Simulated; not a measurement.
# In2SeS (model structure) sheet: optical absorption, part 2 of 2

Wanted: the polarisability per area and the absorbance of a In2SeS (model structure) sheet. The cell was made here by substitution or stacking, whether or not such a phase is known.

DFT, PBE, plane-wave PAW, default files, scalar-relativistic, independent-particle optical response without local fields.

So far: The structure; Relaxation.

## 3. Ground state and bands

The self-consistent density comes first; it also tells whether there is a gap, which decides the occupations and the need for a Drude term.

This step: DFT, PBE, plane-wave PAW, default files, scalar-relativistic, ground state.

File input.yaml:

```yaml
crystal:
  lattice:
    - [4.0025180062, -2.9e-09, 0.0]
    - [-2.0012590006, 3.4662822739, 0.0]
    - [0.0, 0.0, 33.9498793264]
  atoms:
    - { symbol: In, position: [0.6666666667, 0.3333333333, 0.3494758456] }
    - { symbol: In, position: [0.6666666667, 0.3333333333, 0.2662244151] }
    - { symbol: Se, position: [0.0, 0.0, 0.2273701266] }
    - { symbol: S, position: [0.0, 0.0, 0.3827378343] }
  periodic: [true, true, false]
kpoints:
  mp_grid: { grid: [8, 8, 1] }
  band_path:
    path:
      - [0.0, 0.0, 0.0]
      - [0.5, 0.0, 0.0]
      - [0.33333333, 0.33333333, 0.0]
      - [0.0, 0.0, 0.0]
    npoints: 20
scf:
  occupations: { method: fermi_dirac, width: 0.05 }
  n_extra_bands: 8
hamiltonian:
  xc: pbe
  pseudopotentials: { kind: paw }
output:
  forces: true
  stress: true
  populations: true
  write_bands: true
```

On the command line:

```bash
$ dft run input.yaml --threads 4 --pin off --max-ram 8192MiB --backend cpu --events-out ev --progress --plain --runs-dir out
```

Numbers of over 12 decimals in the logs are rounded to 6 here.

The log of the run:

```text
[...]
Crystal: 4 atoms, lattice volume = 471.016 Å³
Basis set: ecut = 420 eV, 9293 PW (Γ), exchange–correlation on 54×54×480 points (8 copies of the dense FFT grid, shifted against one another)
Bands: 32, of which v1, the nominal top of the filled ones, is band 24 counted from 1 (23 counted from 0)
Symmetry: 6 space group operations
[...]
k-points: 10 of 64 (time reversal used)
[...]
SCF iter   1: F=—  HF=-17568.920422 eV  |F-HF|=—  |Δ(HF+E_count)|=         —  Δρ=1.09e-3  dr2=3.70e-2  ethr=1.77e-3  ⟨swp⟩=11.4  Hψ=2037  notcnv=0  defer=9
[...]
SCF iter   8: F=-17568.918049 eV  HF=-17568.918049 eV  |F-HF|=2.69e-8  |Δ(HF+E_count)|=   3.50e-7  Δρ=1.58e-6  dr2=2.34e-8  ethr=2.08e-10  ⟨swp⟩=18.6  Hψ=1971  notcnv=0
SCF 1 converged in 8 iterations: F = -17568.918049 eV  dr2 = 2.34e-8
[...]
NSCF: frozen V_eff on 61 k-points
SCF converged after 8 iterations
Free energy (F): -17568.918049 eV
[...]
Internal energy: -17568.918049 eV  (E = F + TS)
E sigma→0 (E₀):  -17568.918049 eV
Entropy (-TS):   -0.000000 eV (-0.000 meV/atom)
Fermi energy:    -5.320813 eV
[...]
--- Forces (eV/Å), atoms counted from 1 ---
  atom   1  In     0.00000000    -0.00000000    -0.00508171
  atom   2  In     0.00000000    -0.00000000    -0.00083939
  atom   3  Se    -0.00000000     0.00000000     0.00388920
  atom   4  S     -0.00000000     0.00000000     0.00202211
  max |Σ_I F_I| component: 9.79e-6 eV/Å
--- 2D stress c σ (N/m, compression-positive) ---
        0.006305       0.000000       0.000000
        0.000000       0.006305       0.000000
        0.000000       0.000000       0.000000
  P = ½ c Tr σ = 0.0063 N/m
--- Band table (eV; the first three rows and the last of 10) ---
  k-point 0: bands = [... 20 lower, -7.1486, -6.4345, -6.4345, -6.2189, -4.6286, -3.2430, -0.9758, -0.9758, ... 4 higher]
  k-point 1: bands = [... 20 lower, -7.2979, -7.2004, -6.6088, -6.1422, -4.0167, -2.6049, -1.6670, -0.8350, ... 4 higher]
  k-point 2: bands = [... 20 lower, -7.8759, -7.6254, -6.9799, -6.2053, -3.4762, -3.1016, -1.3176, -1.1741, ... 4 higher]
  k-point 9: bands = [... 20 lower, -8.7526, -7.9724, -7.4699, -7.0503, -3.4134, -3.0339, -1.9470, -0.9538, ... 4 higher]
  the weakly bound empty levels are not read free of the cell's end (no_gap_told)
--- Löwdin populations: 4 sites ---
  site symbol       q [e]
     0     In     12.6535
     1     In     12.7661
     2     Se     16.1849
     3      S      6.2745
  spilling = 0.002520 (of n_electrons = 48.000000)
```

Wall time 7.2 s (4 threads of Intel Xeon 6975P-C (Granite Rapids), shared host); peak memory 1.1 GiB.

The column dr2 measures how far the density is from self-consistency, as an energy; F and HF (Harris–Foulkes) agree once it is small.

Numbers from this step:

- free energy: -17568.9180 eV
- Fermi energy: -5.321 eV
- gap by band count: 1.514 eV
- electrons: 48
- symmetry operations: 6
- gap on the path: 1.504 eV
- least direct gap on the path: 1.590 eV

There is a gap, 1.50 eV on the path, so no carriers' term is needed. The cell is left with forces up to 0.01 eV/Å after its relaxation.

The electronic bands at the labelled points (eV, zero at the Fermi level; v1 is the highest filled band, c1 the lowest empty one):

```tsv
point	v4	v3	v2	v1	c1	c2	c3	c4
Γ	-1.83	-1.11	-1.11	-0.90	0.69	2.08	4.34	4.34
halfway	-2.56	-2.31	-1.66	-0.88	1.84	2.22	4.00	4.15
M	-2.71	-2.38	-2.10	-1.67	1.46	1.64	3.45	3.88
halfway	-3.08	-2.71	-2.19	-1.67	1.86	2.11	3.65	4.03
K	-3.58	-2.57	-2.12	-1.79	1.86	2.35	3.33	4.38
halfway	-2.72	-2.50	-2.15	-0.93	2.14	2.59	3.66	4.38
Γ	-1.83	-1.11	-1.11	-0.90	0.69	2.08	4.34	4.34
```

## 4. Spectrum

With the density converged, the vertical transitions are summed over the zone.

This step: DFT, PBE, plane-wave PAW, default files, scalar-relativistic, independent-particle optical response without local fields.

input.yaml, the sections that differ from step 3:

```yaml
kpoints:
  mp_grid: { grid: [8, 8, 1] }
scf:
  occupations: { method: fixed }
output:
  optics:
    e_range: [0, 20]
    de: 0.05
    sigma: 0.1
    nscf_kmesh: { grid: [15, 15, 1] }
    bands: { spectra_wanted_up_to: 20 }
# crystal, hamiltonian: as in step 3
```

The log of the run:

```text
[...]
Crystal: 4 atoms, lattice volume = 471.016 Å³
Basis set: ecut = 420 eV, 9293 PW (Γ)
Bands: 29, of which v1, the nominal top of the filled ones, is band 24 counted from 1 (23 counted from 0)
Symmetry: 6 space group operations
[...]
k-points: 10 of 64 (time reversal used)
[...]
SCF iter   1: F=—  HF=-17568.920726 eV  |F-HF|=—  |Δ(HF+E_count)|=         —  Δρ=1.06e-3  dr2=3.69e-2  ethr=1.77e-3  ⟨swp⟩=6.7  Hψ=1281  notcnv=0  defer=30
[...]
SCF iter  13: F=-17568.918061 eV  HF=-17568.918061 eV  |F-HF|=7.64e-11  |Δ(HF+E_count)|=  4.37e-11  Δρ=9.30e-9  dr2=1.89e-12  ethr=1.00e-12  ⟨swp⟩=1.9  Hψ=750  notcnv=0
SCF 1 converged in 13 iterations: F = -17568.918061 eV  dr2 = 1.89e-12
[...]
output.optics: what the bands over the 154 summed would add to eps1, eps2 and the energy-loss function is held between a lower and an upper bound (5 Lanczos steps). eps1, eps2 and their loss function (loss_summed_bands) are given on every row as the summed bands alone make them. Along an axis, on a row where the two bounds hold the loss function to about 1 % of the greater of itself and 0.5 % of |1/eps|, its cell (loss_completed) is given, with the completed eps1 and eps2 that it is formed of (a cell that is left empty reads nan in the table and null in the record). The two bounds hold it so along every axis on all 401 rows up to 20.000 eV. [rest of the remark cut]
SCF converged after 13 iterations
Free energy (F): -17568.918061 eV
[...]
Internal energy: -17568.918061 eV  (E = F + TS)
E sigma→0 (E₀):  -17568.918061 eV
Fermi energy:    -6.142071 eV
[...]
--- Band table (eV; the first three rows and the last of 10) ---
  k-point 0: bands = [... 20 lower, -7.1484, -6.4345, -6.4345, -6.2188, -4.6285, -3.2429, -0.9756, -0.9756, ... 1 higher]
  k-point 1: bands = [... 20 lower, -7.2977, -7.2003, -6.6087, -6.1421, -4.0165, -2.6048, -1.6668 (-1.6668°), -0.8348, ... 1 higher]
  k-point 2: bands = [... 20 lower, -7.8758, -7.6253, -6.9798, -6.2051, -3.4760, -3.1015, -1.3175 (-1.3175°), -1.1740, ... 1 higher]
  k-point 9: bands = [... 20 lower, -8.7525, -7.9723, -7.4699, -7.0501, -3.4132, -3.0338, -1.9469, -0.9537, ... 1 higher]
  ° read free of the cell's end (the report's vacuum.weakly_bound_levels)
```

Run time: 84 s. Hardware: 4 threads; peak memory 2.3 GiB; 5.3 min of CPU time.

Read-outs, printed or worked out from the files:

| Item | Value |
| --- | --- |
| static polarisability along x | 4.665 Å |
| onset (0.5 % absorbance, or the direct gap if higher) | 1.784 eV |
| strongest absorbance peak | 4.235 eV |
| peak absorbance | 24.33 % |
| least direct gap on the mesh | 1.590 eV |
| bands summed | 154 |
| spectra valid up to | 27.69 eV |
| program's estimate of the k-sum error in Im epsilon | 0.1 % |
| electrons in the f-sum | 27.06 |

The absorbance of the free sheet, E ∥ x or y has structure finer than the step of the table below, so its rows give means over 1 eV, whole bins alone (the curve runs from 0 to 20 eV). Peaks (eV: height): 4.2: 24.3, 6.0: 19.2.

Absorbance of the free sheet, E ∥ x or y against photon energy; means over each step:

```tsv
photon energy (eV)	absorbance of the free sheet, E ∥ x or y (%)
1	0
2	0.841
3	6.41
4	19.0
5	16.3
6	15.7
7	13.4
8	8.77
9	7.06
10	6.51
11	4.39
12	2.98
13	2.76
14	3.14
15	2.52
16	2.49
17	2.35
18	2.53
19	3.47
```

The Im polarisability per area, E ∥ x or y has structure finer than the step of the table below, so its rows give means over 1 eV, whole bins alone (the curve runs from 0 to 20 eV). Peaks (eV: height): 3.8: 9.59, 4.2: 12.2, 6.0: 6.24.

Im polarisability per area, E ∥ x or y against photon energy; means over each step:

```tsv
photon energy (eV)	Im polarisability per area, E ∥ x or y (Å)
1	0
2	0.630
3	3.53
4	9.42
5	6.31
6	4.95
7	3.61
8	1.91
9	1.33
10	1.11
11	0.659
12	0.403
13	0.343
14	0.365
15	0.271
16	0.251
17	0.224
18	0.226
19	0.299
```

Table of Re polarisability per area, E ∥ x or y by photon energy:

```tsv
photon energy (eV)	Re polarisability per area, E ∥ x or y (Å)
0	4.66
1	4.97
2	6.03
3	8.49
4	5.22
5	-1.42
6	0.404
7	-3.45
8	-2.16
9	-1.28
10	-1.74
11	-1.31
12	-0.918
13	-0.709
14	-0.612
15	-0.509
16	-0.403
17	-0.416
18	-0.218
19	-0.337
20	-0.262
```

## 5. Static response with local fields

Perturbation theory gives the static response with local fields and the functional's kernel, and it needs no empty bands.

This step: DFT, PBE, plane-wave PAW, default files, scalar-relativistic, static field response by perturbation theory with local fields.

Changes to input.yaml since step 4:

```diff
@@ -18,8 +18,2 @@
   pseudopotentials: { kind: paw }
-output:
-  optics:
-    e_range: [0, 20]
-    de: 0.05
-    sigma: 0.1
-    nscf_kmesh: { grid: [15, 15, 1] }
-    bands: { spectra_wanted_up_to: 20 }
+dielectric: {}
```

The log of the run:

```text
[...]
Crystal: 4 atoms, lattice volume = 471.016 Å³
Basis set: ecut = 420 eV, 9293 PW (Γ), exchange–correlation on 54×54×480 points (8 copies of the dense FFT grid, shifted against one another)
Bands: 29, of which v1, the nominal top of the filled ones, is band 24 counted from 1 (23 counted from 0)
Symmetry: 6 space group operations
k-points: 21 of 64 (irreducible under 2 space group operations, time reversal used)
[...]
SCF iter   1: F=—  HF=-17568.920616 eV  |F-HF|=—  |Δ(HF+E_count)|=         —  Δρ=1.06e-3  dr2=3.72e-2  ethr=1.77e-3  ⟨swp⟩=6.8  Hψ=2704  notcnv=0  defer=63
[...]
SCF iter  11: F=-17568.918049 eV  HF=-17568.918049 eV  |F-HF|=3.64e-12  |Δ(HF+E_count)|=  5.93e-10  Δρ=6.15e-8  dr2=2.36e-11  ethr=1.00e-12  ⟨swp⟩=18.3  Hψ=3321  notcnv=0
SCF 1 converged in 11 iterations: F = -17568.918049 eV  dr2 = 2.36e-11
[...]
DFPT response loops at Γ: preconditioner auto → none (the input reference at scf.mixing.eps_inf says where Resta's filter doesn't serve); β = 0.50; Broyden in place of MSR1
── the response to a field inside a basis, on 10×10×1 k-points: an SCF that follows is theirs, and a resumed run solves both again ──
Bands: 25, of which v1, the nominal top of the filled ones, is band 24 counted from 1 (23 counted from 0)
k-points: 30 of 100 (irreducible under 2 space group operations, time reversal used)
[...]
Eigensolver: Dense (30 Hₖ)
SCF iter   1: F=—  HF=-17568.898355 eV  |F-HF|=—  |Δ(HF+E_count)|=         —  Δρ=6.74e-5  dr2=7.43e-6  ethr=1.00e-1
[...]
SCF iter   5: F=-17568.898362 eV  HF=-17568.898362 eV  |F-HF|=3.88e-9  |Δ(HF+E_count)|=   1.77e-8  Δρ=1.20e-6  dr2=1.16e-8  ethr=3.71e-10
SCF 1 converged in 5 iterations: F = -17568.898362 eV  dr2 = 1.16e-8
[...]
SCF converged after 11 iterations
Free energy (F): -17568.918049 eV
[...]
Internal energy: -17568.918049 eV  (E = F + TS)
E sigma→0 (E₀):  -17568.918049 eV
Fermi energy:    -6.142148 eV
[...]
--- Band table (eV; the first three rows and the last of 21) ---
  k-point 0: bands = [... 20 lower, -7.1485, -6.4345, -6.4345, -6.2188, -4.6285, -3.2430, -0.9757, -0.9757, ... 1 higher]
  k-point 1: bands = [... 20 lower, -7.2978, -7.2004, -6.6088, -6.1421, -4.0166, -2.6049, -1.6669 (-1.6669°), -0.8349, ... 1 higher]
  k-point 2: bands = [... 20 lower, -7.8759, -7.6253, -6.9799, -6.2052, -3.4761, -3.1016, -1.3176 (-1.3176°), -1.1741, ... 1 higher]
  k-point 20: bands = [... 20 lower, -8.4199, -8.3063, -7.5805, -6.7258, -3.1786, -3.0456, -1.9471, -0.8101, ... 1 higher]
  ° read free of the cell's end (the report's vacuum.weakly_bound_levels)
--- Dielectric response (ions clamped): 3 representative field directions + reference, inside a basis on a mesh of 100 k-points (Σ response iterations 18) ---
  ε∞ (high-frequency dielectric tensor):
        2.578162    -0.000000     0.000000
       -0.000000     2.578162    -0.000000
        0.000000    -0.000000     1.207285
  α∞ (the layer's polarisability for a field applied outside it; Å, Gaussian; ε∞ is over the cell's 33.950 Å):
        4.263633    -0.000000     0.000000
       -0.000000     4.263633    -0.000000
        0.000000    -0.000000     0.560012
  Born effective charges Z* (e; rows j = field, columns β = displacement):
    site 0:
         2.51439   -0.00000    0.00000
        -0.00000    2.51439    0.00000
        -0.00000    0.00000    0.21318
    site 1:
         2.40020   -0.00000    0.00000
        -0.00000    2.40020   -0.00000
         0.00000   -0.00000    0.16529
    site 2:
        -2.38472    0.00000    0.00000
         0.00000   -2.38472   -0.00000
         0.00000    0.00000   -0.17012
    site 3:
        -2.52987    0.00000   -0.00000
         0.00000   -2.52987    0.00000
        -0.00000    0.00000   -0.20835
  Z* charge neutrality: 6.855e-3 e pre-enforcement
  solved inside a basis spanned on kpoints, on 10×10×1 k-points, its susceptibility summed on 12×12×1: ε∞ is read to err by 1.1e-2, Z* by 2.0e-2 e (field_mesh: kpoints solves on kpoints); Z* is corrected for what the basis lacks
```

It took 51 s on 4 threads; peak memory 2.1 GiB.

This step gave:

- static polarisability along x: 4.264 Å

Polarisability per area with local fields (Å):

```
4.26 0.00 0.00
0.00 4.26 0.00
0.00 0.00 0.56
```

Diagonal elements. Born, by row:

```tsv
atom	Z*xx (e)	Z*yy (e)	Z*zz (e)
In1	2.514	2.514	0.213
In2	2.4	2.4	0.165
Se3	-2.385	-2.385	-0.17
S4	-2.53	-2.53	-0.208
```

The principal values of the polarisability per area with local fields are 0.56, 4.26 and 4.26 Å.

## 6. Summary of results

* gap on the path: 1.50 eV
* least direct gap on the path: 1.59 eV
* static polarisability along x: 4.66 Å
* onset (0.5 % absorbance, or the direct gap if higher): 1.78 eV
* strongest absorbance peak: 4.23 eV
* peak absorbance: 24.3 %
* static polarisability along x (static response with local fields): 4.26 Å

What this shows: At this level (PBE, independent particles) the In2SeS sheet has a static in-plane polarisability of 4.66 Å (4.26 Å with local fields) and absorbs 1.1 % of green light at normal incidence. The gap is indirect (1.50 eV), so absorption without phonons can begin only at the direct gap of 1.59 eV. In the base run the highest peak of the absorbance is 24.3 % of normally incident light, at 4.23 eV (E ∥ x, up to 20 eV). With local fields and the functional's kernel the static response is 4.26 against 4.66 for independent particles (-9 %). In the base spectrum excitons and phonon-assisted transitions are missing, and so are local fields; PBE gaps are as a rule too small, which pulls the onset down and the polarisability up. In the base run ε includes the program's bounded estimate of what the bands above those summed add. Spin-orbit coupling is left out although heavy atoms are present. In the base run the cell is 33.9 Å high, and the in-plane polarisability is (ε − 1) times that height over 4π; a run in another cell uses its own height.

[Logs are printed without paths, hosts, clocks, repeated set-up lines and the standing remarks that a program may print on its own settings, such as how far it seeks lower states.]

[Hosts, paths, dates, database ids (printed as entryN), source tags and the programs' standing remarks are cut or masked in the printed files.]
